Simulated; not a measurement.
# Charge state −2 of V_Sn in SnO2 (P4_2/mnm), part 2 of 2

One charge state (−2) of a vacancy in SnO2 (P4_2/mnm), run in a cell of 72 host atoms with 1 Sn taken out.

Plane-wave PAW DFT, r2SCAN; relaxation and single points of a defect supercell at fixed charge in a uniform background.

So far: The starting structure; Relaxation, r2SCAN.

## (2) Relaxation, r2SCAN (continued)

Level of this step: plane-wave PAW DFT, r2SCAN; relaxation of all atoms of a defect supercell at fixed charge in a uniform background; PAW set soft_1.

Step by step:

```csv
step,energy less that of the first step (eV),largest force component (eV/Å)
1,0.0000,4.4624
2,-2.3305,1.2700
3,-2.6264,0.1226
4,-2.6349,0.0688
5,-2.6274,0.0935
6,-2.6347,0.0692
7,-2.6349,0.0689
8,-2.6347,0.0685
9,-2.6391,0.0156
```

Relaxation steps 5, 6, 8 were tried and not accepted.

The atoms that moved most (Å, from the sites as typed, ahead of the random displacement, the mean shift of all atoms taken out):

```csv
atom,dx,dy,dz,length
O45,0.070,-0.036,-0.122,0.146
O28,-0.037,0.069,-0.122,0.145
O34,-0.070,0.036,0.121,0.144
O51,0.036,-0.069,0.121,0.144
O47,0.037,-0.054,-0.020,0.069
O29,-0.054,0.037,-0.020,0.069
O24,-0.037,0.054,0.020,0.068
O42,0.053,-0.037,0.020,0.068
```

The largest force component ends at 0.0156 eV/Å, within the tolerance of 0.02 eV/Å. The energy fell by 2.64 eV, counted from the randomly displaced start.

The atoms nearest to the centre after the run:

```csv
atom,distance (Å)
O18,2.079
O70,2.079
O51,2.200
O45,2.205
O34,2.210
O28,2.213
Sn56,3.147
Sn62,3.151
```

## (3) Levels and charges at this geometry

The relaxed structure is kept and the sampling changed to a 2×2×2 shifted mesh. This run also reports how far each state near the gap is spread.

The sampling is now a 2×2×2 shifted mesh.

Input file qm2.point/input.yaml:

```yaml
crystal:
  checkpoint: "../qm2.relax_smeared.run"
  host: checkpoint
total_charge: -2
basis:
  ecutwfc: 500
  xc_grid: 2
hamiltonian:
  xc: r2scan
  pseudopotentials: { kind: paw, paw: { folder: soft_1 } }
kpoints:
  mp_grid: { grid: [2, 2, 2], shift: [0.5, 0.5, 0.5] }
scf:
  occupations: { method: fermi_dirac, width: 0.01 }
  max_iter: 80
output:
  forces: true
  eigenvalues: true
  charged_corrections:
    epsilon: [4.6, 4.6, 4.91]
    static_epsilon: [13.48, 13.48, 10.42]
    defect_position: [0.5, 0.5, 0.666667]
  eigenstates: { localisation: true }
  populations: true
checkpoint:
  read: "../qm2.relax_smeared.run"
  write: "../qm2.point.run"
  compress: false
  write_wavefunctions: false
  write_every: 100000
```

Run with:

```console
$ dft run input.yaml --threads 8 --pin off --max-ram 15073MiB --backend cpu --events-out ev --progress --plain --runs-dir out
```

Numbers of over 12 decimals in the logs are rounded to 6 here.

The program printed:

```text
[...]
crystal.checkpoint: the structure is that of <dir>, a `relax` run, at its step 9: its result, under r2scan at a charge of -2 e; 71 atoms read, 0 with a starting moment; crystal.structure_sha256 for this input is
[...]
Crystal: 71 atoms, lattice volume = 869.415 Å³
Basis set: ecut = 500 eV, 22119 PW (Γ), exchange–correlation on 144×144×144 points (8 copies of the dense FFT grid, shifted against one another)
Bands: 377, of which v1, the nominal top of the filled ones, is band 306 counted from 1 (305 counted from 0)
Symmetry: 1 space group operations
[...]
k-points: 4 of 8 (time reversal used)
[...]
Stability of the state it starts from, as read at its close in the unpolarized treatment: not read negative (Ritz values of 1 − χ₀K, real part plus size of imaginary part, from 1.0 to 1.1, by its mixing steps under no symmetry)
[...]
SCF iter  18: F=-166160.783850 eV  HF=-166160.783850 eV  |F-HF|=4.96e-8  |Δ(HF+E_count)|=   7.95e-9  Δρ=2.34e-6  dr2=6.08e-8  dr2_τ=1.24e-9  ethr=1.63e-11  ⟨swp⟩=5.0  Hψ=4690  notcnv=0
SCF 1 converged in 18 iterations: F = -166160.783850 eV  dr2 = 6.08e-8
[...]
SCF converged after 18 iterations
Free energy (F): -166160.783850 eV
[...]
Internal energy: -166160.764251 eV  (E = F + TS)
E sigma→0 (E₀):  -166160.774051 eV
Entropy (-TS):   -0.019599 eV (-0.276 meV/atom)
Fermi energy:    8.484728 eV
[...]
--- Forces (eV/Å), atoms counted from 1 ---
  atom   1  Sn     0.00118282    -0.00051029    -0.03255144
  atom   2  Sn     0.00491135     0.00110852     0.01678568
  [... 15 atoms left out ...]
  atom  18  O     -0.02072434    -0.01973098     0.00058653
  [... 9 atoms left out ...]
  atom  28  O     -0.04125388    -0.02330156     0.01367179
  [... 5 atoms left out ...]
  atom  34  O      0.02162487     0.04291445    -0.00880521
  [... 10 atoms left out ...]
  atom  45  O     -0.02783791    -0.03739746     0.01097221
  [... 5 atoms left out ...]
  atom  51  O      0.04095003     0.02201035    -0.00958068
  [... 1 atom left out ...]
  atom  53  O      0.00204737     0.00654553    -0.00472570
  atom  54  O     -0.00176116     0.00004055     0.00347123
  [... 1 atom left out ...]
  atom  56  Sn    -0.02644530    -0.02525812    -0.00595398
  [... 5 atoms left out ...]
  atom  62  Sn     0.03209725     0.02982641    -0.00161058
  [... 7 atoms left out ...]
  atom  70  O      0.01945069     0.02389513    -0.00474797
  [... 1 atom left out ...]
  max |Σ_I F_I| component: 1.23e-3 eV/Å
[...]
F Makov-Payne    = n/a  (the rows are of the electrons' constant alone; dft place-levels tells what screens the charge)
[...]
--- Band table (eV) ---
[...]
[... further k-points left out ...]
--- Löwdin populations: 71 sites ---
  site symbol       q [e]
     0     Sn     12.1628
     1     Sn     12.1660
  [... 15 atoms left out ...]
    17      O      6.7484
  [... 9 atoms left out ...]
    27      O      6.7720
  [... 5 atoms left out ...]
    33      O      6.7717
  [... 10 atoms left out ...]
    44      O      6.7721
  [... 5 atoms left out ...]
    50      O      6.7716
  [... 1 atom left out ...]
    52      O      6.8659
    53      O      6.8659
  [... 1 atom left out ...]
    55     Sn     12.1526
  [... 5 atoms left out ...]
    61     Sn     12.1526
  [... 7 atoms left out ...]
    69      O      6.7482
  [... 1 atom left out ...]
  spilling = 0.005184 (of n_electrons = 612.000000)
```

The job ended after 1.7 min (8 threads of Arm Neoverse V2, shared host; peak memory 7.2 GiB; 13 min of CPU time).

The column dr2 measures how far the density is from self-consistency, as an energy; F and HF (Harris–Foulkes) agree once it is small.

Under r2SCAN at a 2×2×2 shifted mesh the largest force component on this structure is 0.04 eV/Å.

States next to the filling edge at the first k-point, on the run's own zero (eigenstates.tsv). The participation number counts the atoms that a state is spread over, of 71; bands count from 0.

| spin | band | energy (eV) | occupation | participation | largest share on | share |
| --- | --- | --- | --- | --- | --- | --- |
| both | 300 | 8.148 | 2.00 | 8.7 | O45 | 0.17 |
| both | 301 | 8.298 | 2.00 | 10.2 | O18 | 0.18 |
| both | 302 | 8.305 | 2.00 | 8.6 | O45 | 0.17 |
| both | 303 | 8.368 | 2.00 | 11.5 | O28 | 0.13 |
| both | 304 | 8.373 | 2.00 | 12.0 | O70 | 0.14 |
| both | 305 | 8.472 | 1.58 | 9.4 | O34 | 0.14 |
| both | 306 | 8.504 | 0.26 | 12.1 | O34 | 0.13 |
| both | 307 | 11.399 | 0.00 | 67.6 | Sn2 | 0.02 |
| both | 308 | 12.804 | 0.00 | 46.4 | Sn20 | 0.04 |
| both | 309 | 13.002 | 0.00 | 49.8 | Sn14 | 0.04 |
| both | 310 | 13.115 | 0.00 | 57.8 | Sn8 | 0.03 |

Valence electrons by atom (Löwdin), nearest atoms first, with the excess over far atoms of the same element, which can also hold differences between inequivalent host sites (the log counts sites from 0):

| atom | distance from the centre (Å) | electrons | excess |
| --- | --- | --- | --- |
| O18 | 2.08 | 6.748 | -0.123 |
| O70 | 2.08 | 6.748 | -0.123 |
| O51 | 2.20 | 6.772 | -0.100 |
| O45 | 2.20 | 6.772 | -0.099 |
| O34 | 2.21 | 6.772 | -0.099 |
| O28 | 2.21 | 6.772 | -0.099 |
| Sn56 | 3.15 | 12.153 | -0.009 |
| Sn62 | 3.15 | 12.153 | -0.009 |

## (4) Summary of results

```json
{
  "charge": "−2",
  "total moment": "none, the run has no spin polarisation",
  "energy over the lowest state of this charge, uncorrected": "0.34 eV",
  "energy gained in the first finished relaxation of this state as set up": "2.64 eV, from the randomly displaced start",
  "largest displacement from the ideal sites": "0.15 Å",
  "atoms nearest to the centre": "O 2.08, O 2.08, O 2.20, O 2.20, O 2.21, O 2.21 Å",
  "states at the filling edge": "filled in part"
}
```

What this shows: At charge −2 the cell relaxes by 2.64 eV from its start (a figure that depends in part on that start) in its first finished relaxation; after the last one (r2SCAN) atoms stand up to 0.15 Å from the ideal sites. Another run of this charge, with another spin or start, lies 0.34 eV lower under r2SCAN at a 2×2×2 shifted mesh, so this is not the ground state. The energy fell by 2.639 eV from the randomly displaced start; against the sites as typed, O45 ends farthest off, by 0.15 Å, once the mean shift is taken out. Under r2SCAN at a 2×2×2 shifted mesh, some levels at the filling edge are filled in part, under a smearing of 0.01 eV. Fixed occupations did not converge here, and a width of 0.01 eV did. Keep in mind: r2SCAN makes the gap too small and tends to spread out bound carriers; spin–orbit coupling, which can matter with heavy atoms, is left out.

[Logs are printed without paths, hosts, clocks, repeated set-up lines and the standing remarks that a program may print on its own settings, such as how far it seeks lower states.]

[Hosts, paths, dates, database ids (printed as entryN), source tags and the programs' standing remarks are cut or masked in the printed files.]

[A defect's name tells the site on which it was built; relaxed atoms can leave that site.]

[For some hosts the program warned that the k-mesh of the response run may be too coarse for force constants and the static dielectric constant; such warnings are not shown here.]
